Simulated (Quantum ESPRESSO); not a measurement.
# TiClO: magnetism against volume

How does volume change the magnetic state of TiClO?

Program: Quantum ESPRESSO 7.5. Level of theory: PBE with U = 3 eV on Ti d (ortho-atomic projectors); plane waves with GBRV 1.5 PBE potentials, no spin-orbit coupling. Results are calculated unless marked as measured.

The database entry behind the starting cell differs from later determinations by our own check (old inner coordinates), so it need not match the best structure at ambient conditions.

## (1) Starting point

It takes space group Pmmn (No. 59, orthorhombic). Conventional cell: a = 3.380 Å, b = 3.790 Å, c = 8.030 Å, α = 90.00°, β = 90.00°, γ = 90.00°. Nearest to Ti lie 4 O at 1.95 to 2.26 Å and 2 Cl at 2.32 Å. Nearest to Cl lie 2 Ti at 2.32 Å. O has 4 Ti at 1.95 to 2.26 Å nearest. Farther neighbours and most contacts between anions are not listed.

The cell comes from the Crystallography Open Database.

## (2) Volume 0.92, ferro ++

All lengths scale alike; the factor is that of the volume. Atoms keep their fractional places. Seeded atoms are those given a starting moment.

Input file pw.in:

```
&CONTROL
  calculation = 'scf'
  prefix = 'pwscf'
  outdir = './tmp'
  pseudo_dir = './pseudo'
  disk_io = 'nowf'
  tprnfor = .true.
  tstress = .true.
/
&SYSTEM
  ibrav = 0
  celldm(1) = 8
  nat = 6
  ntyp = 3
  ecutwfc = 40
  ecutrho = 280
  nbnd = 36
  occupations = 'smearing'
  smearing = 'fd'
  degauss = 0.00367493
  nspin = 2
  starting_magnetization(1) = 0.0833
  starting_magnetization(2) = 0
  starting_magnetization(3) = 0
/
&ELECTRONS
  conv_thr = 1.2d-08
  electron_maxstep = 150
  mixing_beta = 0.3
/
ATOMIC_SPECIES
Ti     47.8670 ti_pbe_v1.4.uspp.F.UPF
Cl     35.4500 cl_pbe_v1.4.uspp.F.UPF
O      15.9990 o_pbe_v1.2.uspp.F.UPF
CELL_PARAMETERS alat
   0.7765239519221    0.0000000000000    0.0000000000000
   0.0000000000000    0.8707176857352    0.0000000000000
   0.0000000000000    0.0000000000000    1.8448187378508
ATOMIC_POSITIONS crystal
Ti      0.0000000000    0.5000000000    0.1220000000
Ti      0.5000000000    0.0000000000    0.8780000000
Cl      0.5000000000    0.5000000000    0.3200000000
Cl      0.0000000000    0.0000000000    0.6800000000
O       0.5000000000    0.5000000000    0.9350000000
O       0.0000000000    0.0000000000    0.0650000000
K_POINTS automatic
6 6 6 0 0 0
HUBBARD {ortho-atomic}
U Ti-3d 3.0000
```

Launch:

```sh
OMP_NUM_THREADS=1 mpirun -n 2 pw.x -nk 2 -in pw.in > pw.out
```

The log of the run:

```text
Program PWSCF v.7.5 starts

     Message from routine setup:
     using ibrav=0 with symmetry is DISCOURAGED, use correct ibrav instead

     K-points division:     npool     =       2
     Subspace diagonalization in iterative solution of the eigenvalue problem:

     bravais-lattice index     =            0
     lattice parameter (alat)  =       8.0000  a.u.
     unit-cell volume          =     638.6397 (a.u.)^3
     number of atoms/cell      =            6
     number of atomic types    =            3
     number of electrons       =        50.00
     number of Kohn-Sham states=           36
     kinetic-energy cutoff     =      40.0000  Ry
     charge density cutoff     =     280.0000  Ry
     scf convergence threshold =      1.2E-08
     mixing beta               =       0.3000
     number of iterations used =            8  plain     mixing
     Exchange-correlation= SLA  PW   PBE  PBE
                           (   1   4   3   4   0   0   0)
     Hubbard projectors: ortho-atomic
     Hubbard parameters of DFT+U (Dudarev formulation) in eV:
     U(Ti-3d) =  3.0000

     Internal variables: lda_plus_u =T, lda_plus_u_kind = 0

     Internal variables: orbital_resolved =F, hub_pot_fix =F, apply_U = F

     celldm(1)=   8.000000  celldm(2)=   0.000000  celldm(3)=   0.000000
     celldm(4)=   0.000000  celldm(5)=   0.000000  celldm(6)=   0.000000

     crystal axes: (cart. coord. in units of alat)
               a(1) = (   0.776524   0.000000   0.000000 )
               a(2) = (   0.000000   0.870718   0.000000 )
               a(3) = (   0.000000   0.000000   1.844819 )

     reciprocal axes: (cart. coord. in units 2 pi/alat)
               b(1) = (  1.287790  0.000000  0.000000 )
               b(2) = (  0.000000  1.148478  0.000000 )
               b(3) = (  0.000000  0.000000  0.542059 )

     PseudoPot. # 1 for Ti read from file:
     ti_pbe_v1.4.uspp.F.UPF
     Pseudo is Ultrasoft + core correction, Zval = 12.0

     PseudoPot. # 2 for Cl read from file:
     cl_pbe_v1.4.uspp.F.UPF
     Pseudo is Ultrasoft + core correction, Zval =  7.0

     PseudoPot. # 3 for O  read from file:
     o_pbe_v1.2.uspp.F.UPF
     Pseudo is Ultrasoft + core correction, Zval =  6.0

     atomic species   valence    mass     pseudopotential
     Ti               12.00    47.86700     Ti( 1.00)
     Cl                7.00    35.45000     Cl( 1.00)
     O                 6.00    15.99900     O ( 1.00)

     Starting magnetic structure
     atomic species   magnetization
     Ti              0.083
     Cl              0.000
     O               0.000

      8 Sym. Ops., with inversion, found ( 4 have fractional translation)

   Cartesian axes

     site n.     atom                  positions (alat units)
         1        Ti     tau(   1) = (   0.0000000   0.4353588   0.2250679  )
         2        Ti     tau(   2) = (   0.3882620   0.0000000   1.6197509  )
         3        Cl     tau(   3) = (   0.3882620   0.4353588   0.5903420  )
         4        Cl     tau(   4) = (   0.0000000   0.0000000   1.2544767  )
         5        O      tau(   5) = (   0.3882620   0.4353588   1.7249055  )
         6        O      tau(   6) = (   0.0000000   0.0000000   0.1199132  )

     number of k points=    64  Fermi-Dirac smearing, width (Ry)=  0.0037
                       cart. coord. in units 2pi/alat
        k(    1) = (   0.0000000   0.0000000   0.0000000), wk =   0.0046296
        k(    2) = (   0.0000000   0.0000000   0.0903431), wk =   0.0092593
        k(    3) = (   0.0000000   0.0000000   0.1806862), wk =   0.0092593
        k(    4) = (   0.0000000   0.0000000  -0.2710293), wk =   0.0046296
        k(    5) = (   0.0000000   0.1914130   0.0000000), wk =   0.0092593
        [... 59 further k-points ...]

     Dense  grid:    50587 G-vectors     FFT dimensions: (  36,  40,  80)

     Smooth grid:    21787 G-vectors     FFT dimensions: (  30,  30,  60)

     Check: negative core charge=   -0.000004
     Generating pointlists ...
     new r_m :   0.1847 (alat units)  1.4780 (a.u.) for type    1
     new r_m :   0.2199 (alat units)  1.7592 (a.u.) for type    2
     new r_m :   0.1847 (alat units)  1.4780 (a.u.) for type    3

     Initial potential from superposition of free atoms

     starting charge      47.9999, renormalised to      50.0000

     negative rho (up, down):  1.661E-02 1.647E-02

     STARTING HUBBARD OCCUPATIONS:

     =================== HUBBARD OCCUPATIONS ===================
     ------------------------ ATOM    1 ------------------------
     Tr[ns(  1)] (up, down, total) =   1.00000  0.00000  1.00000
     Atomic magnetic moment for atom   1 =   1.00000
     [... lines left out ...]
     ------------------------ ATOM    2 ------------------------
     Tr[ns(  2)] (up, down, total) =   1.00000  0.00000  1.00000
     Atomic magnetic moment for atom   2 =   1.00000
     [... lines left out ...]
     Number of occupied Hubbard levels =    2.0000

     Atomic wfc used for Hubbard projectors are orthogonalized

     Starting wfcs are   36 randomized atomic wfcs

     Self-consistent Calculation

     iteration #  1     ecut=    40.00 Ry     beta= 0.30
     Davidson diagonalization with overlap
     ethr =  1.00E-02,  avg # of iterations =  5.5

     =================== HUBBARD OCCUPATIONS ===================
     ------------------------ ATOM    1 ------------------------
     Tr[ns(  1)] (up, down, total) =   1.56875  0.57117  2.13991
     Atomic magnetic moment for atom   1 =   0.99758
     [... lines left out ...]
     ------------------------ ATOM    2 ------------------------
     Tr[ns(  2)] (up, down, total) =   1.56875  0.57117  2.13991
     Atomic magnetic moment for atom   2 =   0.99758
     [... lines left out ...]
     Number of occupied Hubbard levels =    4.2798

     negative rho (up, down):  1.582E-02 1.631E-02

     total energy              =    -369.73982174 Ry
     estimated scf accuracy    <       1.10231091 Ry

     total magnetization       =     1.99 Bohr mag/cell
     absolute magnetization    =     2.11 Bohr mag/cell

     iteration #  2     ecut=    40.00 Ry     beta= 0.30
     Davidson diagonalization with overlap
     ethr =  2.20E-03,  avg # of iterations =  2.5

     negative rho (up, down):  1.552E-02 1.636E-02

     total energy              =    -370.00216791 Ry
     estimated scf accuracy    <       0.10621052 Ry

     total magnetization       =     2.00 Bohr mag/cell
     absolute magnetization    =     2.14 Bohr mag/cell

     [... further iterations left out ...]

     iteration # 14     ecut=    40.00 Ry     beta= 0.30
     Davidson diagonalization with overlap
     ethr =  6.09E-10,  avg # of iterations =  1.8

     negative rho (up, down):  1.454E-02 1.625E-02

     total energy              =    -370.08156492 Ry
     estimated scf accuracy    <       0.00000002 Ry

     total magnetization       =     2.00 Bohr mag/cell
     absolute magnetization    =     2.11 Bohr mag/cell

     iteration # 15     ecut=    40.00 Ry     beta= 0.30
     Davidson diagonalization with overlap
     ethr =  3.02E-11,  avg # of iterations =  2.7

     negative rho (up, down):  1.454E-02 1.625E-02

     Magnetic moment per site  (integrated on atomic sphere of radius R)
     atom   1 (R=0.185)  charge=  8.4762  magn=  0.6568
     atom   2 (R=0.185)  charge=  8.4762  magn=  0.6568
     atom   3 (R=0.220)  charge=  4.9366  magn=  0.0107
     atom   4 (R=0.220)  charge=  4.9366  magn=  0.0107
     atom   5 (R=0.185)  charge=  5.3607  magn= -0.0096
     atom   6 (R=0.185)  charge=  5.3607  magn= -0.0096

     End of self-consistent calculation

     =================== HUBBARD OCCUPATIONS ===================
     ------------------------ ATOM    1 ------------------------
     Tr[ns(  1)] (up, down, total) =   1.60033  0.61549  2.21582
     Atomic magnetic moment for atom   1 =   0.98485
     [... lines left out ...]
     ------------------------ ATOM    2 ------------------------
     Tr[ns(  2)] (up, down, total) =   1.60033  0.61549  2.21582
     Atomic magnetic moment for atom   2 =   0.98485
     [... lines left out ...]
     Number of occupied Hubbard levels =    4.4316

     Number of k-points >= 100: set verbosity='high' to print the bands.

     the Fermi energy is     8.9490 ev

!    total energy              =    -370.08156499 Ry
     estimated scf accuracy    <          2.1E-09 Ry
     smearing contrib. (-TS)   =      -0.00000000 Ry
     internal energy E=F+TS    =    -370.08156499 Ry

     The total energy is F=E-TS. E is the sum of the following terms:
     one-electron contribution =    -297.08159564 Ry
     hartree contribution      =     168.15911676 Ry
     xc contribution           =     -70.22158591 Ry
     ewald contribution        =    -171.17435127 Ry
     Hubbard energy            =       0.23685109 Ry

     total magnetization       =     2.00 Bohr mag/cell
     absolute magnetization    =     2.11 Bohr mag/cell

     convergence has been achieved in  15 iterations

     negative rho (up, down):  1.454E-02 1.625E-02

     Forces acting on atoms (cartesian axes, Ry/au):

     atom    1 type  1   force =     0.00000000    0.00000000   -0.04874565
     atom    2 type  1   force =     0.00000000    0.00000000    0.04874565
     atom    3 type  2   force =     0.00000000    0.00000000    0.10368025
     atom    4 type  2   force =     0.00000000    0.00000000   -0.10368025
     atom    5 type  3   force =     0.00000000    0.00000000    0.01983325
     atom    6 type  3   force =     0.00000000    0.00000000   -0.01983325

     Total force =     0.164433     Total SCF correction =     0.000098

     Computing stress (Cartesian axis) and pressure

     negative rho (up, down):  1.454E-02 1.625E-02
          total   stress  (Ry/bohr**3)                   (kbar)     P=      208.78
   0.00158945   0.00000000   0.00000000          233.82        0.00        0.00
   0.00000000   0.00135584   0.00000000            0.00      199.45        0.00
   0.00000000   0.00000000   0.00131254            0.00        0.00      193.08

=------------------------------------------------------------------------------=
   JOB DONE.
=------------------------------------------------------------------------------=
```

Wall time 69 s (2 MPI ranks of AMD EPYC 9R45, shared host); peak memory 0.44 GiB.

Spin moment in the atom's sphere by atom:

```tsv
atom	spin moment in the atom's sphere (μB)
Ti1	0.657
Ti2	0.657
Cl3	0.011
Cl4	0.011
O5	-0.010
O6	-0.010
```

Read from the output:

```yaml
smearing_term_ts: 1.15e-8 eV
pressure: 20.88 GPa
magnetization: 2 μB
absolute_magnetization: 2.112 μB
final_state: ferromagnetic
```

## (3) Volume 0.92, antiferro +-

pw.in: that of step 2 with these lines changed.

```diff
@@ -13,6 +13,6 @@
   nat = 6
-  ntyp = 3
+  ntyp = 4
   ecutwfc = 40
   ecutrho = 280
-  nbnd = 36
+  nbnd = 35
   occupations = 'smearing'
@@ -22,4 +22,5 @@
   starting_magnetization(1) = 0.0833
-  starting_magnetization(2) = 0
+  starting_magnetization(2) = -0.0833
   starting_magnetization(3) = 0
+  starting_magnetization(4) = 0
 /
@@ -31,3 +32,4 @@
 ATOMIC_SPECIES
-Ti     47.8670 ti_pbe_v1.4.uspp.F.UPF
+Ti1    47.8670 ti_pbe_v1.4.uspp.F.UPF
+Ti2    47.8670 ti_pbe_v1.4.uspp.F.UPF
 Cl     35.4500 cl_pbe_v1.4.uspp.F.UPF
@@ -39,4 +41,4 @@
 ATOMIC_POSITIONS crystal
-Ti      0.0000000000    0.5000000000    0.1220000000
-Ti      0.5000000000    0.0000000000    0.8780000000
+Ti1     0.0000000000    0.5000000000    0.1220000000
+Ti2     0.5000000000    0.0000000000    0.8780000000
 Cl      0.5000000000    0.5000000000    0.3200000000
@@ -48,2 +50,3 @@
 HUBBARD {ortho-atomic}
-U Ti-3d 3.0000
+U Ti1-3d 3.0000
+U Ti2-3d 3.0000
```

The log of the run:

```text
     [... lines left out ...]
Program PWSCF v.7.5 starts
     [... lines left out ...]
     number of atoms/cell      =            6
     [... lines left out ...]
     number of electrons       =        50.00
     number of Kohn-Sham states=           35
     kinetic-energy cutoff     =      40.0000  Ry
     charge density cutoff     =     280.0000  Ry
     scf convergence threshold =      1.2E-08
     [... lines left out ...]
      4 Sym. Ops. (no inversion) found
     [... lines left out ...]
     number of k points=    64  Fermi-Dirac smearing, width (Ry)=  0.0037
     [... lines left out ...]
     iteration #150     ecut=    40.00 Ry     beta= 0.30
     [... lines left out ...]
     estimated scf accuracy    <       0.00176430 Ry
     total magnetization       =    -0.00 Bohr mag/cell
     absolute magnetization    =     2.17 Bohr mag/cell
     [... lines left out ...]
     convergence NOT achieved after 150 iterations: stopping
[key lines of the parts left out:]
total energy              =    -370.01040953 Ry
```

Run time: 7.9 min. Hardware: 2 MPI ranks; peak memory 0.58 GiB.

Residual by cycle:

cycle, log10 residual and a bar from the least value:
```
        1        1.2 ##############################
       15       -1.2 ########
       28       -2.0 #
       42       -1.8 ###
       55       -1.8 ###
       69       -1.0 ##########
       82       -0.3 ################
       96       -1.7 ###
      109       -2.1 
      123       -1.9 ##
      136       -0.7 #############
      150       -1.6 ####
```

The run stopped without converging, so none of its numbers is a property of the system.

After 150 cycles the residual stands at 0.024, against 0.11 at cycle 76 and a least value of 0.0076. The cap of 150 cycles in the input ended the loop.

[end of part 1 of 2]

[Logs and program files are shortened in this print: banners, set-up blocks, solver, clock and traceback lines can be left out without a mark of their own.]

[Logs are printed without paths, hosts, clocks, repeated set-up lines and the standing remarks that a program may print on its own settings, such as how far it seeks lower states.]

[Hosts, paths, dates, database ids (printed as entryN), source tags and the programs' standing remarks are cut or masked in the printed files.]

[Where a cell is said to come from a database of computed structures, the database is the Materials Project.]
